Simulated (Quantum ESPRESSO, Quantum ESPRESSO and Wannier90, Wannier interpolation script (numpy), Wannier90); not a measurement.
## Co: cost and accuracy of the Hall conductivities

Aim: repeat the whole chain for Co with tighter settings, and see what each step buys.

Calculated with Quantum ESPRESSO and Wannier90; PBE, plane waves, spinors with spin–orbit coupling; Wannier interpolation.

**What experiment says.** Anomalous Hall conductivity: 480 S/cm (counted along the magnetisation); hexagonal cobalt, as quoted in X. Wang, D. Vanderbilt, J. R. Yates and I. Souza, arXiv:0708.0858 (2007), Table II.

### Step 1. Set-up

It takes space group P6_3/mmc (No. 194, hexagonal). The conventional cell has a = 2.507 Å, b = 2.507 Å, c = 4.070 Å, α = 90.00°, β = 90.00°, γ = 120.00°. Co has 12 Co at 2.50 to 2.51 Å nearest.

Coordinates:

```cif
data_structure
_symmetry_space_group_name_H-M 'P 1'
_symmetry_Int_Tables_number 1
_cell_length_a 2.5074
_cell_length_b 2.5074
_cell_length_c 4.0699
_cell_angle_alpha 90.000
_cell_angle_beta 90.000
_cell_angle_gamma 120.000
_cell_volume 22.16
loop_
_atom_site_label
_atom_site_type_symbol
_atom_site_fract_x
_atom_site_fract_y
_atom_site_fract_z
_atom_site_occupancy
Co1 Co 0.33333 0.66667 0.25000 1
Co2 Co 0.66667 0.33333 0.75000 1
```

The cell is taken from the Crystallography Open Database. 

### Step 2. Self-consistent run, Quantum ESPRESSO

Anomalous and spin Hall currents need spin–orbit coupling here, so the states are spinors from the start. The run fixes the density and the energy scale for the windows of the Wannier step. With the coupling on, the direction of the moments lowers the symmetry and decides which components may be finite.

Starting order: parallel moments, majority spin along (0.00, 0.00, 1.00).

scf.in

```
&control
  calculation = 'scf', prefix = 'w', outdir = './tmp', pseudo_dir = './pseudo'
/
&system
  ibrav = 0, nat = 2, ntyp = 1
  ecutwfc = 72
  occupations = 'smearing', smearing = 'fd', degauss = 0.003675
  nbnd = 55
  noncolin = .true., lspinorb = .true.
  starting_magnetization(1) = 0.159, angle1(1) = 0.0000, angle2(1) = 0.0000
/
&electrons
  conv_thr = 1e-09, mixing_beta = 0.4, mixing_mode = 'plain', electron_maxstep = 100
/
CELL_PARAMETERS angstrom
 2.50740000 0.00000000 0.00000000
 -1.25370000 2.17147210 0.00000000
 0.00000000 0.00000000 4.06990000
ATOMIC_SPECIES
 Co 1.0 Co.upf
ATOMIC_POSITIONS crystal
 Co 0.33333333 0.66666667 0.25000000
 Co 0.66666667 0.33333333 0.75000000
K_POINTS automatic
 8 8 4 0 0 0
```

Run with:

```
$ OMP_NUM_THREADS=1 mpirun -n 4 pw.x -nk 4 -in scf.in > scf.out
```

Output:

```text
[excerpt: banner, timings and solver notes left out]
Program PWSCF v.7.5 starts
     bravais-lattice index     =            0
     lattice parameter (alat)  =       4.7383  a.u.
     unit-cell volume          =     149.5403 (a.u.)^3
     number of atoms/cell      =            2
     number of atomic types    =            1
     number of electrons       =        34.00
     number of Kohn-Sham states=           55
[...]
Called by *egterg:
     Called by h_psi:
                                        0.00s GPU  (     322 calls)
     General routines
     Parallel routines
=------------------------------------------------------------------------------=
   JOB DONE.
=------------------------------------------------------------------------------=
=------------------------------------------------------------------------------=
   JOB DONE.
=------------------------------------------------------------------------------=
[key lines of the parts left out:]
total magnetization       =     0.00    -0.00     3.24 Bohr mag/cell
!    total energy              =    -612.01710579 Ry
the Fermi energy is    18.7742 ev
convergence has been achieved in  10 iterations
```

Wall time 18 s (4 MPI ranks of Arm Neoverse V2, shared host).

Numbers from this step:

```
Fermi energy           : 18.77 eV
magnetization          : 0, 0, 3.24 μB
absolute magnetization : 3.61 μB
```

The run ends ferromagnetic, in the typed pattern.

### Step 3. States on the Wannier mesh

This interface needs every point of a uniform mesh, without symmetry, and many empty states for the outer window.

nscf.in

```
&control
  calculation = 'nscf', prefix = 'w', outdir = './tmp', pseudo_dir = './pseudo', verbosity = 'low'
/
&system
  ibrav = 0, nat = 2, ntyp = 1
  ecutwfc = 72
  occupations = 'smearing', smearing = 'fd', degauss = 0.003675
  nbnd = 90
  noncolin = .true., lspinorb = .true.
  starting_magnetization(1) = 0.159, angle1(1) = 0.0000, angle2(1) = 0.0000
  nosym = .true., noinv = .true.
/
&electrons
  conv_thr = 1e-09, mixing_beta = 0.4, mixing_mode = 'plain', electron_maxstep = 100, diago_full_acc = .true.
/
CELL_PARAMETERS angstrom
 2.50740000 0.00000000 0.00000000
 -1.25370000 2.17147210 0.00000000
 0.00000000 0.00000000 4.06990000
ATOMIC_SPECIES
 Co 1.0 Co.upf
ATOMIC_POSITIONS crystal
 Co 0.33333333 0.66666667 0.25000000
 Co 0.66666667 0.33333333 0.75000000
K_POINTS crystal
75
 0.0000000000 0.0000000000 0.0000000000 0.01333333
 0.0000000000 0.0000000000 0.3333333333 0.01333333
 0.0000000000 0.0000000000 0.6666666667 0.01333333
 ... (the rest of the uniform mesh)
```

Run with:

```
$ OMP_NUM_THREADS=1 mpirun -n 4 pw.x -nk 4 -in nscf.in > nscf.out
```

Output:

```text
[excerpt: banner, timings and solver notes left out]
[banner, memory and clock lines left out]
     bravais-lattice index     =            0
     lattice parameter (alat)  =       4.7383  a.u.
     unit-cell volume          =     149.5403 (a.u.)^3
     number of atoms/cell      =            2
     number of atomic types    =            1
     number of electrons       =        34.00
     number of Kohn-Sham states=           90
     kinetic-energy cutoff     =      72.0000  Ry
     charge density cutoff     =     288.0000  Ry
[...]
47.6873  47.7391  49.0824  49.2408  50.1736  50.3116  50.4855  50.5224
    55.3367  55.6438  56.5384  56.8336  59.6985  59.7073  60.4003  60.4208
    62.5443  62.6010  65.6435  65.8390  66.6827  66.7556  67.7439  68.0481
    69.2532  69.3679  70.6707  70.9179  71.7823  72.1344  72.1953  72.3667
    73.4103  73.6552
     the Fermi energy is    18.6559 ev
     (compare with:    18.7742 eV, computed in scf)
     XML data file, pseudopotentials, collected wavefunctions
                                        0.00s GPU  (     609 calls)
                                        0.00s GPU  (     609 calls)
```

It took 57 s on 4 MPI ranks.

### Step 4. Overlaps, projections and spin matrices

Overlaps between neighbouring points give spreads and the position operator; the spin matrices serve the spin current.

pw2wan.in

```
&inputpp
  outdir = './tmp', prefix = 'w', seedname = 'w'
  write_mmn = .true., write_amn = .true., write_spn = .true., spn_formatted = .true.
/
```

Run with:

```
$ OMP_NUM_THREADS=1 mpirun -n 4 pw2wannier90.x -in pw2wan.in > pw2wannier90.out
```

Output:

```text
[excerpt: banner, timings and solver notes left out]
[banner, memory and clock lines left out]
     Reading nscf_save data
     ./tmp/w.save/
     IMPORTANT: XC functional enforced from input :
     Exchange-correlation= PBE
                           (   1   4   3   4   0   0   0)
     Any further DFT definition will be discarded
     Please, verify this is what you really want
     Reading collected, re-writing distributed wavefunctions
      Spin CASE ( non-collinear )
  Wannier mode is: standalone
  -----------------
  *** Reading nnkp
  -----------------
[...]
-0.000005    0.577353    0.405789  1  1  1    1.000000
[... cut ...]
  *** Compute  A projections
  Number of local k points =       75
  AMN calculated
  ---------------
  *** Compute  M
  ---------------
  Number of local k points =       75
  MMN calculated
  ------------------
  *** Compute  Spin
  ------------------
  Number of local k points =       75
  SPIN calculated
  *** Orbital terms are not computed
  *** SHC terms are not computed
  ----------------
  *** Write bands
  ----------------
  *** Plot info is not printed
  *** Parity info is not printed
  ------------
  *** Stop pp
  ------------
     Internal routines:
     Internal routines:
```

It took 17 s on 4 MPI ranks; 69 s of CPU time.

### Step 5. Wannier90

The subspace is chosen for smoothness across the zone with the frozen states kept; with no localisation steps the functions are the projections of the trial orbitals on that subspace.

w.win

```
num_wann = 36
num_bands = 74
exclude_bands = 1-16
dis_win_max = 68.16
dis_froz_max = 20.77
dis_num_iter = 100
dis_conv_tol = 1e-7
dis_mix_ratio = 0.8
num_iter = 0
conv_tol = 1e-6
conv_window = 4
num_print_cycles = 50
guiding_centres = true
spinors = true
spn_formatted = true
write_u_matrices = true
begin projections
f=0.333333,0.666667,0.250000:s;p;d
f=0.666667,0.333333,0.750000:s;p;d
end projections
begin unit_cell_cart
ang
 2.50740000 0.00000000 0.00000000
 -1.25370000 2.17147210 0.00000000
 0.00000000 0.00000000 4.06990000
end unit_cell_cart
begin atoms_frac
Co 0.33333333 0.66666667 0.25000000
Co 0.66666667 0.33333333 0.75000000
end atoms_frac
mp_grid = 5 5 3
begin kpoints
 0.0000000000 0.0000000000 0.0000000000
 0.0000000000 0.0000000000 0.3333333333
 0.0000000000 0.0000000000 0.6666666667
 ... (the rest of the uniform mesh)
end kpoints
```

Run with:

```
$ OMP_NUM_THREADS=1 mpirun -n 4 wannier90.x w > wannier90.out
```

Output:

```text
[excerpt: banners, tables of k-points and intermediate centres left out]
                                    SYSTEM
                                    ------
                              Lattice Vectors (Ang)
                    a_1     2.507400   0.000000   0.000000
                    a_2    -1.253700   2.171472   0.000000
                    a_3     0.000000   0.000000   4.069900
                   Unit Cell Volume:      22.15958  (Ang^3)
                        Reciprocal-Space Vectors (Ang^-1)
                    b_1     2.505857   1.446757  -0.000000
[...]
 All done: wannier90 exiting
```

Numbers from this step:

| Property | Result |
| --- | --- |
| gauge-invariant spread | 18.70 Å² |
| diagonal spread | 0.005532 Å² |
| off-diagonal spread | 15.74 Å² |
| total spread | 34.44 Å² |

### Step 6. Berry-phase sums

Now the model is summed over the zone. Several meshes show the convergence; the finer ones use the symmetry of the state to skip equivalent points.

A script takes Wannier90's subspace and gauge as they are, with no iterations of its own, and reads the exact spin matrices. Pairs of states closer than 0.02 eV are damped in the spin and orbital sums (the key broadening serves the optics alone). Meshes are rounded to multiples of the Wannier mesh, and the results are averaged over the point group, which imposes its zeros and equalities. Vectors are given as (σ_yz, σ_zx, σ_xy). The axis is that of the majority spin, which the programs print as a positive magnetization (up less down electrons); the magnetic moment of electrons points against their spin, so papers that count along it give the other sign.

berry.in

```
seed = w
model = wannier90
reduce_mesh = true
fermi_energy = 18.77420
temperature = 300
threads = 4
electrons = 18
moments = -0.000 0.000 1.702  0.000 -0.000 1.702
meshes = 45 45 27  95 95 57  140 140 84
outer_window = 9.58 68.16
frozen_window = 9.58 20.77
broadening = 0.1
plane = -0.0 -0.5 -0.5  0 1 0  0 0 1
plane_points = 61
node_window = 0.2
node_mesh = 14
```

Run with:

```
$ python berry.py berry.in
```

Output:

```text
Wannier interpolation of Berry-phase quantities

 bands 74, functions 36, k-points 75 (5 5 3), neighbours 8
 states in the outer window: 62 to 73; frozen: 20 to 24
 subspace: Omega_I = 18.7007 A^2 [...]; least singular value of the projections 2.58e-01; [...]; share on the trial orbitals 0.9806
 total spread 34.4429 A^2
   n      centre (A)                     spread (A^2)
   1    0.0000    1.4476    1.0175     1.5349
   2    0.0000    1.4476    1.0175     1.5620
   3    0.0000    1.4477    1.0175     1.5218
   4    0.0000    1.4477    1.0175     1.5508
   5    0.0000    1.4567    1.0175     1.4877
   6    0.0000    1.4555    1.0175     1.5202
[...]
sums are averaged over 24 operations of the point group (12 with time reversal)
 Fermi level of the model for 18 electrons at 300 K: 18.7477 eV (-27 meV from the typed one)
 model ready after 12 s

 anomalous Hall conductivity at the Fermi level (S/cm)
   mesh            T = 0: yz          zx          xy    |  T: yz          zx          xy       seconds   points summed
   45   45   27          0.0         0.0      -500.0  |         0.0         0.0      -431.5      34.5     54675
   95   95   57          0.0         0.0      -457.8  |         0.0         0.0      -524.8      18.9     30000
  140  140   84          0.0         0.0      -473.3  |         0.0         0.0      -474.7      56.1     90000
 mesh 45 45 27: spin Hall z:xy x:yz y:zx    -109.0    1139.3    -139.4; orbital    1718.7    1915.5    1856.4; Nernst   0.000   0.000   0.182
 mesh 95 95 57: spin Hall z:xy x:yz y:zx    -108.2    1024.7    -131.2; orbital    1715.7    1919.5    1860.8; Nernst   0.000   0.000   0.109
 mesh 140 140 84: spin Hall z:xy x:yz y:zx    -108.5    1072.7    -123.3; orbital    1710.1    1927.9    1867.5; Nernst   0.000   0.000  -0.177
 largest part removed by the averaging on the shifted mesh 45 45 27 (noise of model and mesh): ahc 14, shc 61, ohc 84

 at the Fermi level, T = 300 K: states below 18.000, density of states 1.759 /eV a cell
 anomalous Nernst conductivity yz zx xy (A/(m K)):     0.000     0.000    -0.177
 plasma energies xx yy zz (eV):    6.439    6.439    6.552
 spin moment of the model (muB):    0.000    0.000    3.255
 orbital moment about the atoms (muB):   0.0000   0.0000   0.1830
 spin Hall conductivity ((hbar/e) S/cm); rows current, columns field
   x         0.0        0.0        0.0
             0.0        0.0     1072.7
             0.0      123.3        0.0
   y         0.0        0.0    -1072.7
             0.0        0.0        0.0
          -123.3        0.0        0.0
   z         0.0     -108.5        0.0
           108.5        0.0        0.0
             0.0        0.0        0.0
 orbital (atom-centred) Hall conductivity ((hbar/e) S/cm); rows current, columns field
   x         0.0        0.0        0.0
             0.0        0.0     1927.9
             0.0    -1867.5        0.0
   y         0.0        0.0    -1927.9
             0.0        0.0        0.0
          1867.5        0.0        0.0
   z         0.0     1710.1        0.0
         -1710.1        0.0        0.0
             0.0        0.0        0.0
[...]
curvature map on 61 x 61 points: largest |Omega| x y z (A^2)        0.0      143.5      139.8

 touching points of neighbouring bands within 0.2 eV: 40 found (10 s; the search isn't exhaustive)
    k (fractional)              lower band  E-EF (eV)  Chern number
  -0.0575  -0.0576   0.2155       20       0.082 line or unresolved
   0.0528  -0.4106  -0.4415       18       0.145       +1
  -0.4107   0.0527  -0.4414       18       0.145 line or unresolved
   0.0212  -0.0079   0.0000       21      -0.091 line or unresolved
   0.0000  -0.3223  -0.4864       18      -0.135 line or unresolved
  -0.3224   0.0000  -0.4864       18      -0.135 line or unresolved
  -0.3224   0.3224   0.4864       18      -0.135 line or unresolved
   0.3223  -0.3223   0.4864       18      -0.135 line or unresolved
  -0.3223   0.0000   0.4864       18      -0.135 line or unresolved
   0.0000  -0.3224   0.4864       18      -0.135 line or unresolved
   0.0213  -0.0129  -0.0001       21      -0.091 line or unresolved
  -0.3579  -0.0528   0.4415       18       0.145 line or unresolved
  -0.0527  -0.3579   0.4414       18       0.145       -1
   0.4106  -0.0528  -0.4415       18       0.145 line or unresolved
  -0.0527   0.4107  -0.4414       18       0.145       +1
  -0.0576  -0.0575  -0.2155       20       0.082 line or unresolved
   0.4383   0.0000  -0.4938       16      -0.007 line or unresolved
   0.0000   0.4383  -0.4938       16      -0.007       +1
  -0.4705  -0.0590  -0.4247       16       0.011 line or unresolved
  -0.0590  -0.4705  -0.4246       16       0.011       +1
  -0.0350   0.4632  -0.5000       17       0.155 line or unresolved
   0.4611  -0.0327   0.5000       17       0.146 line or unresolved
  -0.0002   0.0112  -0.0170       20      -0.161 line or unresolved
   0.4717  -0.4281  -0.5000       17       0.187 line or unresolved
  -0.4281   0.4717   0.5000       17       0.187 line or unresolved
   0.4771   0.4771   0.4406       16       0.038 line or unresolved
  -0.4807   0.0000  -0.5000       15      -0.025 line or unresolved
   0.0000  -0.4807   0.5000       15      -0.025 line or unresolved
  -0.0007  -0.4308  -0.4992       16      -0.029       -1
  -0.4308  -0.0007  -0.4992       16      -0.029 line or unresolved
  -0.4106   0.3579  -0.4415       18       0.145 line or unresolved
   0.3579  -0.4107  -0.4414       18       0.145 line or unresolved
  -0.4383   0.4383  -0.4938       16      -0.007 line or unresolved
   0.4383  -0.4383  -0.4938       16      -0.007 line or unresolved
  -0.4705  -0.4705   0.4246       16       0.011 line or unresolved
  -0.4705  -0.4705  -0.4246       16       0.011 line or unresolved
   0.0590   0.4705   0.4246       16       0.011       -1
   0.4705   0.0590   0.4246       16       0.011 line or unresolved
  -0.0457  -0.4771   0.4406       16       0.038       +1
  -0.4771  -0.0457   0.4406       16       0.038 line or unresolved

 done after 137 s
```

Wall time 2.3 min (4 threads); peak memory 0.43 GiB; 8.2 min of CPU time.

The model could not be held against a path, so its sums are not taken as properties.

Numbers from this step:

* least singular value of the projections: 0.2579

### Step 7. The state with spin–orbit coupling, Quantum ESPRESSO

The chain is run anew with the cutoff, the self-consistent mesh, the Wannier mesh and the top of the frozen window raised together, so their effects aren't told apart.

Starting order: parallel moments, majority spin along (0.00, 0.00, 1.00).

Edit scf.in of step 2 so:

```diff
@@ -5,3 +5,3 @@
   ibrav = 0, nat = 2, ntyp = 1
-  ecutwfc = 72
+  ecutwfc = 82
   occupations = 'smearing', smearing = 'fd', degauss = 0.003675
@@ -24,2 +24,2 @@
 K_POINTS automatic
- 8 8 4 0 0 0
+ 10 10 5 0 0 0
```

Run with:

```
$ OMP_NUM_THREADS=1 mpirun -n 4 pw.x -nk 4 -in scf.in > scf.out
```

Output:

```text
[excerpt: banner, timings and solver notes left out]
[banner, memory and clock lines left out]
     bravais-lattice index     =            0
     lattice parameter (alat)  =       4.7383  a.u.
     unit-cell volume          =     149.5403 (a.u.)^3
     number of atoms/cell      =            2
     number of atomic types    =            1
     number of electrons       =        34.00
[...]
xc contribution           =    -112.10201828 Ry
     ewald contribution        =    -396.25135990 Ry
     total magnetization       =     0.00    -0.00     3.38 Bohr mag/cell
     absolute magnetization    =     3.73 Bohr mag/cell
     convergence has been achieved in  10 iterations
     XML data file, charge density, pseudopotentials, collected wavefunctions
                                        0.00s GPU  (     438 calls)
                                        0.00s GPU  (     438 calls)
[key lines of the parts left out:]
!    total energy              =    -612.06221400 Ry
the Fermi energy is    18.7296 ev
```

Wall time 34 s (4 MPI ranks).

This step gave:

* Fermi energy: 18.73 eV
* magnetization: 0, 0, 3.38 μB
* absolute magnetization: 3.73 μB

The run ends ferromagnetic, in the typed pattern.

Against the run before, the free energy moves by -307 meV an atom.

[end of part 1 of 2]

[Logs and program files are shortened in this print: banners, set-up blocks, solver, clock and traceback lines can be left out without a mark of their own.]

[Logs are printed without paths, hosts, clocks, repeated set-up lines and the standing remarks that a program may print on its own settings, such as how far it seeks lower states.]

[Hosts, paths, dates, database ids (printed as entryN), source tags and the programs' standing remarks are cut or masked in the printed files.]

[Where a cell is said to come from a database of computed structures, the database is the Materials Project.]

[Lattice constants of own cells that a recipe calls measured were typed without a cited source.]
